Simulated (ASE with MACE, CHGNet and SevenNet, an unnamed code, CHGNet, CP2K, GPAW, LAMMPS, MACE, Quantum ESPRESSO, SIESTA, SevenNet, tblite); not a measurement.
# Machine-learned potentials runs on glassy 55SiO2-25B2O3-10CaO-10K2O (mol %) (68 atoms)

Aim: run glassy 55SiO2-25B2O3-10CaO-10K2O (mol %) (68 atoms) in machine-learned potentials and see how near its forces come to a plane-wave reference.

Calculated with ASE with MACE, CHGNet and SevenNet; the method is named at each step.

## Step 1: The structure

The cell holds 68 atoms: 11 Si, 10 B, 2 Ca, 4 K and 41 O. Its edges and angles: a = 9.642 Å, b = 9.642 Å, c = 9.642 Å, α = 90.0°, β = 90.0°, γ = 90.0°. 68 atoms (11 Si, 10 B, 2 Ca, 4 K, 41 O) placed at random at 2.27 g/cm³, melted at 3000 K for 20 ps at fixed volume with the Buckingham and Coulomb pair potential of Guillot and Sator (Geochim. Cosmochim. Acta 71, 1249 (2007)) with the boron terms of Wang et al. (J. Non-Cryst. Solids 498, 294 (2018)). Quenched from 3000 K to 300 K at 20 K/ps and fixed volume, held 10 ps at zero pressure, then minimised at fixed cell.

The yardstick, on the same geometry:

```
method                                           : Kohn-Sham DFT, PBE, PAW, plane waves (unnamed code); cutoff 420 eV, Γ point, fermi-dirac smearing of 0.05 eV; PAW set soft_2
r.m.s. force component                           : 0.9646 eV/Å
longest force                                    : 3.193 eV/Å
pressure                                         : -0.7541 GPa
gap (highest filled to lowest empty level) : 1.893 eV
SCF cycles                                       : 9
time                                             : 8.9 s on 4 threads of Arm Neoverse V1, shared host
CPU time                                         : 34 s
```

## Step 2: MACE MP-0b2 small potential

Method: machine-learned interatomic potential MACE MP-0b2 small, trained on PBE(+U) plane-wave data.

run.py

```python
import numpy as np
from ase.io import read
import mlip  # loads the published weights by name

atoms = read("structure.xyz")
atoms.calc = mlip.calc("mace-mp-0b2-small")
energy = atoms.get_potential_energy()
forces = atoms.get_forces()
print(f"energy {energy:.6f} eV")
print("forces (eV/A)")
for i, (a, f) in enumerate(zip(atoms, forces)):
    print(f"{i:4d} {a.symbol:2s} {f[0]:10.5f} {f[1]:10.5f} {f[2]:10.5f}")
stress = -atoms.get_stress(voigt=False) * 160.21766
print("stress (GPa, compression positive)")
for row in stress:
    print(" ".join(f"{x:10.4f}" for x in row))
```

structure.xyz

```xyz
68
Lattice="9.64176 0.00000 0.00000 0.00000 9.64176 0.00000 0.00000 0.00000 9.64176" Properties=species:S:1:pos:R:3 pbc="T T T"
Si 5.22362 4.62641 4.67298
Si 7.03241 7.91396 6.41023
Si 1.40432 1.45137 7.46725
Si 0.80287 5.90818 6.43076
Si 7.25485 4.35181 8.87755
Si 2.18656 1.98495 4.51851
Si 6.91160 2.27893 1.70871
Si 8.77892 1.62300 4.18848
Si 7.55837 8.93213 1.62367
Si 5.11264 5.95118 7.63492
Si 0.50446 6.44735 2.66653
B 1.80002 1.39179 0.59364
B 2.40369 5.00205 4.18857
B 6.61058 9.36302 4.14470
B 9.49916 8.45303 7.50958
B 0.83797 9.06374 2.03113
B 8.70892 6.87004 0.05814
B 4.92347 1.99845 3.57005
B 8.93367 3.38339 6.66275
B 7.71659 5.93373 4.37630
B 2.58390 5.71351 8.67797
Ca 0.43089 4.23244 0.00328
Ca 3.22131 3.70571 2.05938
K 4.46953 9.22311 9.27287
K 4.40330 7.11012 1.82480
K 3.17127 8.43529 5.07089
K 5.82719 1.49457 7.09074
O 0.36060 7.46716 6.53316
O 5.72190 0.82109 3.78767
O 7.33593 3.34453 0.52779
O 7.77965 3.56446 7.55789
O 8.62735 2.54051 5.52184
O 1.98553 5.83365 5.29767
O 0.75832 1.36711 4.01097
O 1.66311 5.36477 2.98123
O 2.22397 1.51838 8.90860
O 6.02070 7.28657 7.53590
O 2.32685 1.53844 6.10391
O 9.39146 4.69322 6.19454
O 5.14369 3.00514 4.60895
O 5.72962 4.87593 8.68819
O 3.48212 1.67892 3.54499
O 1.46863 5.50400 7.88484
O 2.13767 3.60370 4.49393
O 3.86201 5.13915 3.90607
O 7.58980 7.63203 0.64802
O 3.64709 6.43134 8.14266
O 9.61081 6.38381 1.12799
O 5.08439 5.20318 6.19319
O 9.45336 7.76306 8.81720
O 2.71705 5.06790 0.24490
O 1.19461 7.94317 2.77731
O 1.36566 2.52161 1.25796
O 8.12376 8.82385 7.14888
O 8.20861 5.66415 9.02430
O 7.95166 0.24239 4.43482
[... 8 atom lines left out ...]
O 6.75145 8.47675 2.97603
O 8.84535 6.15385 3.59763
O 9.11725 9.31799 1.90772
O 5.38367 2.59951 2.26977
```

Launch:

```
OMP_NUM_THREADS=1 python run.py > output.txt
```

Log:

```text
energy -508.596213 eV
forces (eV/A)
   0 Si   -0.07225   -0.82795    0.72821
   1 Si    0.81335   -0.29391   -1.29927
   2 Si   -2.17131   -0.82184   -0.24087
   3 Si    0.06536   -0.44517   -0.71406
   4 Si    0.43560    0.72927   -1.06026
   5 Si   -0.26867    2.21261    0.11495
   6 Si    0.03079   -0.84294    1.38376
   7 Si   -1.17796   -0.01372    0.97474
   8 Si    1.11385   -0.35178    0.92420
   9 Si    0.45262   -0.83499   -0.94819
  10 Si   -1.41012    0.00377   -0.42144
  11 B    -1.93769    1.51075    1.48845
  12 B    -1.11619   -0.46123    2.12468
  13 B     0.25341    1.85127   -0.74760
  14 B    -0.23102   -0.44175    0.53940
  15 B    -1.70860    0.45626   -1.28981
  16 B    -0.23438    1.19840    0.00144
  17 B     1.71259   -1.42335    1.11357
  18 B     0.71508   -0.00588   -0.53458
  19 B    -0.02529    1.19993    0.58175
  20 B     0.14904   -1.46956    0.87656
  21 Ca    0.68061   -0.28605   -0.04762
  22 Ca   -0.49068   -0.49249   -0.70820
  23 K    -0.33852    0.17906    0.05660
[...]
60 O    -0.43353    0.08622   -1.26713
  61 O     0.75477   -1.13157    0.24953
  62 O     0.29381    0.82194   -0.62692
  63 O     0.38968    0.18009   -0.58544
  64 O    -0.58658   -0.78210   -0.68098
  65 O    -0.70515   -0.43989    0.56965
  66 O     1.37769    0.41458    0.13431
  67 O    -0.29394    0.75284   -1.29673
stress (GPa, compression positive)
   -1.0908    -0.7220     1.1491
   -0.7220    -0.8017    -0.0015
    1.1491    -0.0015    -0.0394
```

Banners, paths, timers and routine set-up lines are dropped from the logs unmarked, and long logs keep their key lines alone; longer cuts are marked.

Compared with the plane-wave run:

* r.m.s. force component: 0.7787 eV/Å
* r.m.s. difference of force components: 325.6 meV/Å
* longest difference of force vectors: 2155 meV/Å
* force difference over r.m.s. force: 33.76 %
* slope of forces against the reference's: 0.7689
* correlation of force components: 0.9524
* pressure: -0.644 GPa
* pressure difference: 0.1101 GPa

Length of the force difference by element (eV/Å):

```csv
element,atoms,mean,most
B,10,0.82,2.2
Ca,2,0.28,0.29
K,4,0.20,0.27
O,41,0.35,0.94
Si,11,0.60,1.0
```

The surroundings of B12, which bears the longest force, nearest first, numbered as they follow in the input and with coordinates relative to it.

```csv
atom,x,y,z,distance (Å),bonds,Fx,Fy,Fz (eV/Å)
B12,0.00,0.00,0.00,0.00,3,-1.94,1.51,1.49
O53,-0.43,1.13,0.66,1.38,3,0.98,-0.47,-0.83
O36,0.42,0.13,-1.33,1.40,3,1.34,-0.38,-0.42
O62,-0.06,-1.24,0.65,1.40,3,0.75,-1.13,0.25
B16,-0.96,-1.97,1.44,2.62,3,-1.71,0.46,-1.29
Si3,-0.40,0.06,-2.77,2.80,4,-2.17,-0.82,-0.24
Ca23,1.42,2.31,1.47,3.09,7,-0.49,-0.49,-0.71
O67,-2.32,-1.72,1.31,3.17,2,1.38,0.41,0.13
Ca22,-1.37,2.84,-0.59,3.21,6,0.68,-0.29,-0.05
O57,-1.11,-1.39,-2.71,3.24,2,0.41,0.16,-0.16
```

Atoms are counted from 1 here, from 0 in the log.

Forces lie 34 % from the reference's.

## Step 3: CHGNet r2SCAN potential

Method: machine-learned interatomic potential CHGNet r2SCAN, trained on r2SCAN plane-wave data.

run.py, as its differences from that of step 2:

```diff
@@ -5,3 +5,3 @@
 atoms = read("structure.xyz")
-atoms.calc = mlip.calc("mace-mp-0b2-small")
+atoms.calc = mlip.calc("chgnet-r2scan")
 energy = atoms.get_potential_energy()
```

structure.xyz is that of step 2.

Log:

```text
CHGNet vr2scan initialized with 412,525 parameters
CHGNet will run on cpu
energy -641.661377 eV
forces (eV/A)
   0 Si   -0.05611   -0.45805    0.49095
   1 Si    0.59621   -0.27520   -0.72350
   2 Si   -1.71613   -0.50519   -0.22673
   3 Si   -0.29335   -0.23921   -0.50741
   4 Si    0.47307    0.38254   -0.81563
   5 Si   -0.53682    1.35091    0.16892
   6 Si    0.26720   -0.61342    1.05509
   7 Si   -0.94089   -0.01687    0.87876
   8 Si    0.79760   -0.42620    0.74955
   9 Si    0.46248   -0.52342   -0.78918
  10 Si   -1.05690   -0.02794   -0.41654
  11 B    -1.44652    1.34034    1.30101
  12 B    -0.68780   -0.26629    1.52444
  13 B     0.32875    1.06919   -0.31143
  14 B    -0.14523   -0.55007    0.49352
  15 B    -1.56487    0.36271   -0.71615
  16 B     0.06653    1.14407   -0.28364
  17 B     1.18879   -0.76842    0.72985
  18 B     0.58519    0.00274   -0.58173
  19 B     0.27362    1.08356    0.85371
  20 B    -0.35859   -1.07940    0.86281
  21 Ca    0.47169    0.00974   -0.15544
  22 Ca   -0.33488   -0.20516   -0.42363
  23 K    -0.18687    0.07504   -0.06751
[...]
60 O    -0.26070    0.10349   -0.75766
  61 O     0.45422   -0.80943    0.04039
  62 O     0.00857    0.43453   -0.54706
  63 O    -0.00961    0.08151   -0.29025
  64 O    -0.23277   -0.40024   -0.76784
  65 O    -0.36971   -0.19679    0.20882
  66 O     1.01475    0.01804   -0.03671
  67 O     0.17103    0.33460   -0.95225
stress (GPa, compression positive)
   -4.2563    -0.6289     0.8467
   -0.6289    -3.8449    -0.0371
    0.8467    -0.0371    -3.2437
```

Against the reference:

- r.m.s. force component: 0.5917 eV/Å
- r.m.s. difference of force components: 442 meV/Å
- longest difference of force vectors: 1910 meV/Å
- force difference over r.m.s. force: 45.83 %
- slope of forces against the reference's: 0.5831
- correlation of force components: 0.9506
- pressure: -3.782 GPa
- pressure difference: -3.027 GPa

Against the first run (34 %), the force difference from the reference is 46 %; this potential was trained at another functional than the reference's, which explains only part of so large a difference.

## Step 4: SevenNet l3i5 potential

Method: machine-learned interatomic potential SevenNet l3i5, trained on PBE(+U) plane-wave data.

run.py, as its differences from that of step 3:

```diff
@@ -5,3 +5,3 @@
 atoms = read("structure.xyz")
-atoms.calc = mlip.calc("chgnet-r2scan")
+atoms.calc = mlip.calc("7net-l3i5")
 energy = atoms.get_potential_energy()
```

structure.xyz is that of step 3.

Log:

```text
energy -508.290314 eV
forces (eV/A)
   0 Si    0.18343   -0.82478    0.76071
   1 Si    1.14108   -0.51146   -1.47676
   2 Si   -2.73143   -0.95018   -0.20091
   3 Si   -0.56620   -0.27236   -0.70086
   4 Si    0.42235    0.77415   -1.22020
   5 Si   -0.52984    2.21429    0.17103
   6 Si    0.30714   -0.86440    1.59612
   7 Si   -1.41844   -0.24987    1.40997
   8 Si    1.28741   -0.67926    1.13307
   9 Si    0.45359   -0.69523   -1.08835
  10 Si   -1.69889    0.12303   -0.34949
  11 B    -2.12475    1.40509    1.41726
  12 B    -1.29820   -0.39602    2.54648
  13 B     0.43152    2.21439   -0.60488
  14 B    -0.30031   -0.92830    0.70278
  15 B    -1.98314    0.40159   -1.05070
  16 B     0.24144    1.82095   -0.70798
  17 B     2.25707   -1.82417    1.43723
  18 B     1.02715    0.04235   -1.17778
  19 B     0.09313    1.35722    0.92030
  20 B     0.01334   -1.57237    0.80129
  21 Ca    0.77603   -0.19997   -0.12247
  22 Ca   -0.52830   -0.34153   -0.79030
  23 K    -0.15757    0.11954   -0.04016
[...]
60 O    -0.58038    0.09632   -1.38214
  61 O     0.83134   -1.05504    0.04780
  62 O     0.16049    0.92045   -0.91411
  63 O     0.23805    0.15924   -0.72014
  64 O    -0.69426   -0.96177   -0.89419
  65 O    -0.58697   -0.39982    0.42985
  66 O     1.58808    0.29733   -0.02629
  67 O    -0.50723    0.87764   -1.53500
stress (GPa, compression positive)
   -1.2213    -0.8008     1.3001
   -0.8008    -1.0009     0.1925
    1.3001     0.1925    -0.0389
```

Numbers from this run, and their distance from the reference:

- r.m.s. force component: 0.8931 eV/Å
- r.m.s. difference of force components: 168.5 meV/Å
- longest difference of force vectors: 1106 meV/Å
- force difference over r.m.s. force: 17.46 %
- slope of forces against the reference's: 0.9133
- correlation of force components: 0.9865
- pressure: -0.7537 GPa
- pressure difference: 0.0004 GPa

Against the first run (34 %), the force difference from the reference is 17 %.

## Step 5: All runs compared

Differences are against the plane-wave reference, forces as r.m.s. over components; share is that over the reference's r.m.s. force, slope the least-squares factor from reference forces to these. Total energies of different programs have different zeros and aren't compared.

```csv
run,"Δ force, r.m.s. (meV/Å)",share (%),slope,Δ pressure (GPa),cores,CPU time,memory (GiB)
reference,-,-,-,-,4,34 s,1.0
MACE MP-0b2 small potential,326,33.8,0.769,0.110,1,-,-
CHGNet r2SCAN potential,442,45.8,0.583,-3.03,1,-,-
SevenNet l3i5 potential,168,17.5,0.913,4.0e-4,1,-,-
```

CPU time is summed over cores on a shared host, where runs went side by side, so it is rough. Memory under MPI is the largest rank's times the ranks.

## Step 6: Results

| Quantity | Value |
| --- | --- |
| nearest in forces | SevenNet l3i5 potential, 17 % |

Machine-learned potentials differ by 17 % (SevenNet l3i5 potential) to 46 % (CHGNet r2SCAN potential); they were trained on other programs' data, some at another functional. Among those trained on PBE data the slope goes as low as 0.77, which softening far from their training structures can give, though the reference's k-sampling is untested too. Machine-learned potentials mimic data converged in k, so the reference's own k-point error enters their differences. The quench rate of 20 K/ps is many orders above laboratory rates, so the cell is likely richer in defects and strain than a real sample. The network of bonds at the start is that of the classical potential that made the cell, and needn't be the one that DFT or experiment would give. The electronic-structure runs sample only Γ, in a cell whose shortest periodic width is 10 Å.

[Also dropped from logs without a mark: logging warnings of Python, and SIESTA's first energy breakdown and zero terms.]

[Logs are printed without paths, hosts, clocks, repeated set-up lines and the standing remarks that a program may print on its own settings, such as how far it seeks lower states.]

[Hosts, paths, dates, database ids (printed as entryN), source tags and the programs' standing remarks are cut or masked in the printed files.]

[This study's Quantum ESPRESSO runs used version 7.5.]
